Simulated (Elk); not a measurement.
# Be2C (Fm-3m): optical spectra by all-electron TDDFT kernels and BSE

Aim: the absorption spectrum of Be2C (Fm-3m) from independent particles, RPA, two TDDFT kernels and the Bethe-Salpeter equation.

Main program and level: Elk 11.2.3 (patched build); PBE with a scissors shift, linear response and BSE, all-electron APW+lo.

The database entry behind the starting cell differs from later determinations by our own check (0.1 to 0.3 % short, probably kX units), so it need not match the best structure at ambient conditions.

**1. The starting structure**

Symmetry: Fm-3m, No. 225, cubic system. The conventional cell has a = 4.330 Å, b = 4.330 Å, c = 4.330 Å, α = 90.00°, β = 90.00°, γ = 90.00°. Nearest to Be lie 4 C at 1.87 Å. Nearest to C lie 8 Be at 1.87 Å. Farther neighbours are not listed.

The cell and positions come from the Crystallography Open Database and are kept as given unless a step says otherwise.

**2. Ground state**

Input file elk.in:

```
tasks
  0

xctype
  20

rgkmax
  8.5

gmaxvr
  18.0

lmaxapw
  10

lmaxo
  8

nxlo
  2

lorbcnd
  .true.

autolinengy
  .true.

tshift
  .false.

ngridk
  8 8 8

swidth
  0.0005

maxscl
  80

sppath
  './'

avec
  -0.0000000000 4.0912570598 4.0912570598
  4.0912570598 0.0000000000 4.0912570598
  4.0912570598 4.0912570598 -0.0000000000

atoms
  2
  'Be.in'
  2
  0.2500000000 0.2500000000 0.2500000000
  0.7500000000 0.7500000000 0.7500000000
  'C.in'
  1
  0.0000000000 0.0000000000 0.0000000000
```

On the command line:

```
$ OMP_NUM_THREADS=4 elk > log
```

Numbers of over 12 decimals in the logs are rounded to 6 here.

Log:

```text
┌─────────────────────────┐
│ Elk code version 11.2.3 │
└─────────────────────────┘

All units are atomic (Hartree, Bohr, etc.)

┌─────────────────────────────────────────────────┐
│ Ground-state run starting from atomic densities │
└─────────────────────────────────────────────────┘

Lattice vectors :
  -0.000000000       4.091257060       4.091257060
   4.091257060       0.000000000       4.091257060
   4.091257060       4.091257060      -0.000000000

Reciprocal lattice vectors :
 -0.7678795558      0.7678795558      0.7678795558
  0.7678795558     -0.7678795558      0.7678795558
  0.7678795558      0.7678795558     -0.7678795558

Unit cell volume      :    136.9620661
Brillouin zone volume :    1.811086971

Muffin-tin inner radius fraction :   0.1000000000E-01

Nuclei treated as point charges

Species : 1 (Be)
 parameters loaded from : Be.in
 name : beryllium
 nuclear charge    :   -4.000000000
 electronic charge :    4.000000000
 atomic mass :    16428.20280
 muffin-tin radius :    1.746566274
 number of radial points in muffin-tin :    593
 inner part over the whole radius :   0.9921926558E-02
 number on inner part of muffin-tin    :    403
 approximate nuclear radius :   0.4290726161E-04
 number of mesh points to nuclear radius :    156
 atomic positions (lattice), magnetic fields (Cartesian) :
  1 :   0.25000000  0.25000000  0.25000000    0.00000000  0.00000000  0.00000000
  2 :  -0.25000000 -0.25000000 -0.25000000    0.00000000  0.00000000  0.00000000

Species : 2 (C)
 parameters loaded from : C.in
 name : carbon
 nuclear charge    :   -6.000000000
 electronic charge :    6.000000000
 atomic mass :    21894.16674
 muffin-tin radius :    1.746566274
 number of radial points in muffin-tin :    593
 inner part over the whole radius :   0.9766166081E-02
 number on inner part of muffin-tin    :    405
 approximate nuclear radius :   0.4747601631E-04
 number of mesh points to nuclear radius :    166
 atomic positions (lattice), magnetic fields (Cartesian) :
  1 :   0.00000000  0.00000000  0.00000000    0.00000000  0.00000000  0.00000000

Total number of atoms per unit cell :    3
Total muffin-tin volume :    66.95223403
 ratio of muffin-tin to unit cell volume :   0.4888377923

Spin treatment :
 spin-unpolarised

Number of Bravais lattice symmetries :   48
Number of crystal symmetries         :   48
Crystal has inversion symmetry
Real symmetric eigensolver will be used

k-point grid :      8     8     8
k-point offset :    0.000000000       0.000000000       0.000000000
k-point set is reduced with full crystal symmetry group
Total number of k-points :       29

Muffin-tin radius times maximum |G+k| :    8.500000000
 using average radius
Maximum |G+k| for APW functions       :    4.866691936
Maximum (1/2)|G+k|²                   :    11.84234520
Maximum |G| for potential and density :    18.00000000
[...]
Coulomb                     :     -124.22376469345
 Coulomb potential           :     -84.296418944240
 nuclear-nuclear             :     -25.886171430123
 electron-nuclear            :     -113.26048262046
 Hartree                     :      14.922889357131
 Madelung                    :     -82.075555221330
 xc potential                :     -16.616374153809
 exchange                    :     -10.948878463905
 correlation                 :    -0.472819
 electron entropic           :    -0.97896978707917E-12
 total energy                :     -67.862194076379

Difference between fixed linearisation and Fermi energies (dlefe) :  -0.1715510539

Density of states at Fermi energy :   0.2000012041E-06
 (states/Hartree/unit cell)

Estimated indirect band gap :   0.1013073593
 from k-point 1 to k-point 21
Estimated direct band gap   :   0.2089637154
 at k-point 1

Charges :
 core                        :    6.000000000
 valence                     :    8.000000000
 interstitial                :    2.629998858
 muffin-tins (core leakage)
  species : 1 (Be)
   atom 1                    :    2.828617090     (  0.1622527863E-02)
   atom 2                    :    2.828617090     (  0.1622527863E-02)
  species : 2 (C)
   atom 1                    :    5.712766961     (  0.5669277152E-05)
 total in muffin-tins        :    11.37000114
 total calculated charge     :    13.99676189
 total charge                :    14.00000000
 error                       :   0.3238110445E-02

[... loops left out ...]

┌──────────────────┐
│ Loop number : 15 │
└──────────────────┘

Energies :
 Fermi                       :     0.317008
 sum of occupied eigenvalues :     -31.679746788288
 electron kinetic            :      67.339728081071
 core electron kinetic       :      58.767212935816
 Coulomb                     :     -123.70752535073
 Coulomb potential           :     -84.507940824340
 nuclear-nuclear             :     -25.886171430123
 electron-nuclear            :     -111.99589907948
 Hartree                     :      14.174545158874
 Madelung                    :     -81.453554938560
 xc potential                :     -14.511534045019
 exchange                    :     -10.819309129002
 correlation                 :    -0.482605
 electron entropic           :    -0.97896987947195E-12
 total energy                :     -67.669711402110

Difference between fixed linearisation and Fermi energies (dlefe) :  -0.1831455109

Density of states at Fermi energy :   0.2000012019E-06
 (states/Hartree/unit cell)

Estimated indirect band gap :   0.4293444367E-01
 from k-point 1 to k-point 21
Estimated direct band gap   :   0.1518544467
 at k-point 1

Charges :
 core                        :    6.000000000
 valence                     :    8.000000000
 interstitial                :    2.828109541
 muffin-tins (core leakage)
  species : 1 (Be)
   atom 1                    :    2.926168533     (  0.1575149814E-02)
   atom 2                    :    2.926168533     (  0.1575149814E-02)
  species : 2 (C)
   atom 1                    :    5.319553393     (  0.5876684076E-05)
 total in muffin-tins        :    11.17189046
 total calculated charge     :    13.99685256
 total charge                :    14.00000000
 error                       :   0.3147437388E-02

┌──────────────────────────────┐
│ Self-consistent loop stopped │
└──────────────────────────────┘

Warning : core states of species 1 leak from the muffin-tin :   0.1575149814E-02

Wrote STATE.OUT
```

Run time: 15 s. Hardware: 4 threads of Arm Neoverse V1, shared host; peak memory 0.14 GiB.

Gap 1.17 eV, least direct gap 4.13 eV on this mesh.

**3. TB09 potential**

The TB09 potential is fitted to give wider gaps than a GGA at the cost of a density functional; the difference of the two least direct gaps sets the scissors shift.

elk.in: that of step 2 with these lines changed.

```diff
@@ -4,3 +4,3 @@
 xctype
-  20
+  100 208 12
 
@@ -18,9 +18,3 @@
 
-nxlo
-  2
-
 lorbcnd
-  .true.
-
-autolinengy
   .true.
@@ -37,3 +31,12 @@
 maxscl
-  80
+  35
+
+mixtype
+  3
+
+epspot
+  1.e-5
+
+epsengy
+  1.0
```

On the command line:

```
$ OMP_NUM_THREADS=4 elk > log
```

Log:

```text
┌─────────────────────────┐
│ Elk code version 11.2.3 │
└─────────────────────────┘

All units are atomic (Hartree, Bohr, etc.)

┌─────────────────────────────────────────────────┐
│ Ground-state run starting from atomic densities │
└─────────────────────────────────────────────────┘

Lattice vectors :
  -0.000000000       4.091257060       4.091257060
   4.091257060       0.000000000       4.091257060
   4.091257060       4.091257060      -0.000000000

Reciprocal lattice vectors :
 -0.7678795558      0.7678795558      0.7678795558
[...]
atom 1                    :    2.882242839     (  0.1265686526E-02)
   atom 2                    :    2.882242839     (  0.1265686526E-02)
  species : 2 (C)
   atom 1                    :    5.387360798     (  0.5010242397E-05)
 total in muffin-tins        :    11.15184648
 total calculated charge     :    13.99746900
 total charge                :    14.00000000
 error                       :   0.2531000832E-02

Tran-Blaha '09 constant c :    1.137942971

┌──────────────────────────────┐
│ Self-consistent loop stopped │
└──────────────────────────────┘

Warning : core states of species 1 leak from the muffin-tin :   0.1265686526E-02

Wrote STATE.OUT
[key lines of the parts left out:]
total energy                :     -56.246026760559
```

It took 38 s on 4 threads; peak memory 0.14 GiB.

Gap 1.81 eV, least direct gap 4.90 eV on this mesh. The potential's own target was not met, but the gap had settled. The shift taken is 0.766 eV.

**4. Shifted mesh for spectra**

Spectra converge faster on a mesh shifted off the symmetry points, so the states are solved again there.

elk.in: that of step 3 with these lines changed.

```diff
@@ -4,3 +4,3 @@
 xctype
-  100 208 12
+  20
 
@@ -18,3 +18,9 @@
 
+nxlo
+  2
+
 lorbcnd
+  .true.
+
+autolinengy
   .true.
@@ -25,3 +31,3 @@
 ngridk
-  8 8 8
+  4 4 4
 
@@ -31,12 +37,9 @@
 maxscl
-  35
+  80
 
-mixtype
-  3
+vkloff
+  0.05 0.15 0.25
 
-epspot
-  1.e-5
-
-epsengy
-  1.0
+nempty
+  10
```

On the command line:

```
$ OMP_NUM_THREADS=4 elk > log
```

Log:

```text
┌─────────────────────────┐
│ Elk code version 11.2.3 │
└─────────────────────────┘

All units are atomic (Hartree, Bohr, etc.)

┌─────────────────────────────────────────────────┐
│ Ground-state run starting from atomic densities │
└─────────────────────────────────────────────────┘

Lattice vectors :
  -0.000000000       4.091257060       4.091257060
   4.091257060       0.000000000       4.091257060
   4.091257060       4.091257060      -0.000000000

Reciprocal lattice vectors :
 -0.7678795558      0.7678795558      0.7678795558
[...]
muffin-tins (core leakage)
  species : 1 (Be)
   atom 1                    :    2.925702087     (  0.1574668662E-02)
   atom 2                    :    2.925702087     (  0.1574668662E-02)
  species : 2 (C)
   atom 1                    :    5.322893595     (  0.5879859409E-05)
 total in muffin-tins        :    11.17429777
 total calculated charge     :    13.99685023
 total charge                :    14.00000000
 error                       :   0.3149772505E-02

┌──────────────────────────────┐
│ Self-consistent loop stopped │
└──────────────────────────────┘

Warning : core states of species 1 leak from the muffin-tin :   0.1574668662E-02

Wrote STATE.OUT
[key lines of the parts left out:]
total energy                :     -67.667899940430
```

Run time: 31 s. Hardware: 4 threads; peak memory 0.16 GiB; 1.9 min of CPU time.

Gap 1.37 eV, least direct gap 4.24 eV on this mesh.

**5. Independent particles**

The simplest spectrum: a sum over transitions, no local fields.

elk.in: that of step 4 with these lines changed.

```diff
@@ -1,3 +1,4 @@
 tasks
-  0
+  120
+  121
 
@@ -33,8 +34,2 @@
 
-swidth
-  0.0005
-
-maxscl
-  80
-
 vkloff
@@ -44,2 +39,20 @@
   10
+
+swidth
+  0.00551
+
+scissor
+  0.02814
+
+gmaxrf
+  2.5
+
+wplot
+  277 100 0
+  0.0 0.5107
+
+optcomp
+  1 1
+  2 2
+  3 3
```

On the command line:

```
$ OMP_NUM_THREADS=4 elk > log
```

Log:

```text
┌─────────────────────────────────┐
│ Elk code version 11.2.3 started │
└─────────────────────────────────┘

Info(readinput): the functional depends on the density's gradient
 muffin-tin radial points multiplied by    2.00000
 (not where nrmtscf is given)

┌────────────────────┐
│ Current task : 120 │
└────────────────────┘
Info(checkmt): changed muffin-tin radius of species 1 (Be) from   1.8000 to   1.7466
Info(checkmt): changed muffin-tin radius of species 2 (C) from   1.8000 to   1.7466

Info(genpmat): 1 of 64 k-points
Info(genpmat): 2 of 64 k-points
[... further progress lines ...]

Info(writepmat):
 momentum matrix elements written to file PMAT.OUT

┌────────────────────┐
│ Current task : 121 │
└────────────────────┘
Info(dielectric): 1 of 64 k-points
Info(dielectric): 2 of 64 k-points
[... further progress lines ...]

Info(dielectric):
 dielectric tensor written to EPSILON_ij.OUT
 optical conductivity written to SIGMA_ij.OUT
 for components
  i = 1, j = 1
  i = 2, j = 2
  i = 3, j = 3

┌──────────────────┐
│ Elk code stopped │
└──────────────────┘
```

Wall time 1.5 s (4 threads); peak memory 0.09 GiB; 4.8 s of CPU time.

ε(0) = 7.51, tallest peak 42.9 at 8.13 eV.

**6. RPA with local fields**

Local fields come in through the Hartree kernel.

elk.in: that of step 5 with these lines changed.

```diff
@@ -1,4 +1,3 @@
 tasks
-  120
-  121
+  320
 
@@ -47,3 +46,3 @@
 gmaxrf
-  2.5
+  1.5
 
@@ -57,2 +56,5 @@
   3 3
+
+fxctype
+  1
```

On the command line:

```
$ OMP_NUM_THREADS=4 elk > log
```

Log:

```text
┌─────────────────────────────────┐
│ Elk code version 11.2.3 started │
└─────────────────────────────────┘

Info(readinput): the functional depends on the density's gradient
 muffin-tin radial points multiplied by    2.00000
 (not where nrmtscf is given)

┌────────────────────┐
│ Current task : 320 │
└────────────────────┘
Info(checkmt): changed muffin-tin radius of species 1 (Be) from   1.8000 to   1.7466
Info(checkmt): changed muffin-tin radius of species 2 (C) from   1.8000 to   1.7466
Info(tddftlr): 1 of 64 k-points
Info(tddftlr): 3 of 64 k-points
[... further progress lines ...]

Info(tddftlr):
 Dielectric tensor written to EPSILON_TDDFT_ij.OUT
 Inverse written to EPSINV_TDDFT_ij.OUT
 Macroscopic part written to EPSM_TDDFT_ij.OUT
 for components
  i = 1, j = 1
  i = 2, j = 2
  i = 3, j = 3

 Faraday angle parameters Δδ and Δβ written to FARADAY.OUT
 MOKE Kerr angle written to KERR_TDDFT.OUT
 Magnetic linear dichroism (MLD) spectrum written to MLD.OUT

 Note that the q-vector is zero and therefore the head of the
 tensor is a 3 × 3 matrix and the wings are 3 × ngrf matrices

┌──────────────────┐
│ Elk code stopped │
└──────────────────┘
```

Wall time 2.5 s (4 threads); peak memory 0.1 GiB; 8.7 s of CPU time.

ε(0) = 7.13, tallest peak 41.7 at 8.18 eV.

**7. Bootstrap kernel**

The bootstrap kernel is long-ranged and tied to the screening, and can bind an exciton.

elk.in: that of step 6 with these lines changed.

```diff
@@ -58,3 +58,3 @@
 fxctype
-  1
+  210
```

On the command line:

```
$ OMP_NUM_THREADS=4 elk > log
```

Log:

```text
┌─────────────────────────────────┐
│ Elk code version 11.2.3 started │
└─────────────────────────────────┘

Info(readinput): the functional depends on the density's gradient
 muffin-tin radial points multiplied by    2.00000
 (not where nrmtscf is given)

┌────────────────────┐
│ Current task : 320 │
└────────────────────┘
Info(checkmt): changed muffin-tin radius of species 1 (Be) from   1.8000 to   1.7466
Info(checkmt): changed muffin-tin radius of species 2 (C) from   1.8000 to   1.7466
Info(tddftlr): 1 of 64 k-points
Info(tddftlr): 3 of 64 k-points
[... further progress lines ...]
Info(tddftlr): done 10 bootstrap iterations
 head of matrix v⁻¹⸍² f_xc v⁻¹⸍² :   0.1175683731
  multiplied by -4π gives α :   -1.477407749

Info(tddftlr):
 Dielectric tensor written to EPSILON_TDDFT_ij.OUT
 Inverse written to EPSINV_TDDFT_ij.OUT
 Macroscopic part written to EPSM_TDDFT_ij.OUT
 for components
  i = 1, j = 1
  i = 2, j = 2
  i = 3, j = 3

 Faraday angle parameters Δδ and Δβ written to FARADAY.OUT
 MOKE Kerr angle written to KERR_TDDFT.OUT
 Magnetic linear dichroism (MLD) spectrum written to MLD.OUT

 Note that the q-vector is zero and therefore the head of the
 tensor is a 3 × 3 matrix and the wings are 3 × ngrf matrices

┌──────────────────┐
│ Elk code stopped │
└──────────────────┘
```

Run time: 2.5 s. Hardware: 4 threads; peak memory 0.1 GiB.

ε(0) = 7.91, tallest peak 38.8 at 7.73 eV.

**8. Adiabatic LDA kernel**

A local kernel lacks the 1/q² term that binds excitons in a solid.

elk.in: that of step 7 with these lines changed.

```diff
@@ -58,3 +58,3 @@
 fxctype
-  210
+  3
```

On the command line:

```
$ OMP_NUM_THREADS=4 elk > log
```

Log:

```text
┌─────────────────────────────────┐
│ Elk code version 11.2.3 started │
└─────────────────────────────────┘

Info(readinput): the functional depends on the density's gradient
 muffin-tin radial points multiplied by    2.00000
 (not where nrmtscf is given)

┌────────────────────┐
│ Current task : 320 │
└────────────────────┘
Info(checkmt): changed muffin-tin radius of species 1 (Be) from   1.8000 to   1.7466
Info(checkmt): changed muffin-tin radius of species 2 (C) from   1.8000 to   1.7466
Info(tddftlr): 1 of 64 k-points
Info(tddftlr): 2 of 64 k-points
[... further progress lines ...]

Info(tddftlr):
 Dielectric tensor written to EPSILON_TDDFT_ij.OUT
 Inverse written to EPSINV_TDDFT_ij.OUT
 Macroscopic part written to EPSM_TDDFT_ij.OUT
 for components
  i = 1, j = 1
  i = 2, j = 2
  i = 3, j = 3

 Faraday angle parameters Δδ and Δβ written to FARADAY.OUT
 MOKE Kerr angle written to KERR_TDDFT.OUT
 Magnetic linear dichroism (MLD) spectrum written to MLD.OUT

 Note that the q-vector is zero and therefore the head of the
 tensor is a 3 × 3 matrix and the wings are 3 × ngrf matrices

┌──────────────────┐
│ Elk code stopped │
└──────────────────┘
```

It took 3 s on 4 threads; peak memory 0.1 GiB.

ε(0) = 7.25, tallest peak 42.3 at 8.18 eV.

**9. Inverse dielectric matrix**

The static inverse dielectric matrix screens the electron-hole attraction in the next steps.

elk.in: that of step 8 with these lines changed.

```diff
@@ -1,3 +1,3 @@
 tasks
-  320
+  180
 
@@ -46,3 +46,3 @@
 gmaxrf
-  1.5
+  2.5
 
@@ -56,5 +56,2 @@
   3 3
-
-fxctype
-  3
```

On the command line:

```
$ OMP_NUM_THREADS=4 elk > log
```

Log:

```text
┌─────────────────────────────────┐
│ Elk code version 11.2.3 started │
└─────────────────────────────────┘

Info(readinput): the functional depends on the density's gradient
 muffin-tin radial points multiplied by    2.00000
 (not where nrmtscf is given)

┌────────────────────┐
│ Current task : 180 │
└────────────────────┘
Info(checkmt): changed muffin-tin radius of species 1 (Be) from   1.8000 to   1.7466
Info(checkmt): changed muffin-tin radius of species 2 (C) from   1.8000 to   1.7466

Info(epsinv): 1 of 8 q-points
Info(epsinv): 2 of 8 q-points
[... further progress lines ...]

Info(writeepsinv):
 inverse RPA dielectric function, ϵ⁻¹(G,G',q,w), written to EPSINV.OUT

┌──────────────────┐
│ Elk code stopped │
└──────────────────┘
```

Elapsed: 23 s, on 4 threads; peak memory 0.1 GiB; 87 s of CPU time.

[end of part 1 of 2]

[Paths, hosts, dates, memory and timing lines, banners, echoed tables and standing remarks are left out of the program output.]

[Logs are printed without paths, hosts, clocks, repeated set-up lines and the standing remarks that a program may print on its own settings, such as how far it seeks lower states.]

[Runs of the session that timed out or met a known fault of the program may be left out.]

[Hosts, paths, dates, database ids (printed as entryN), source tags and the programs' standing remarks are cut or masked in the printed files.]
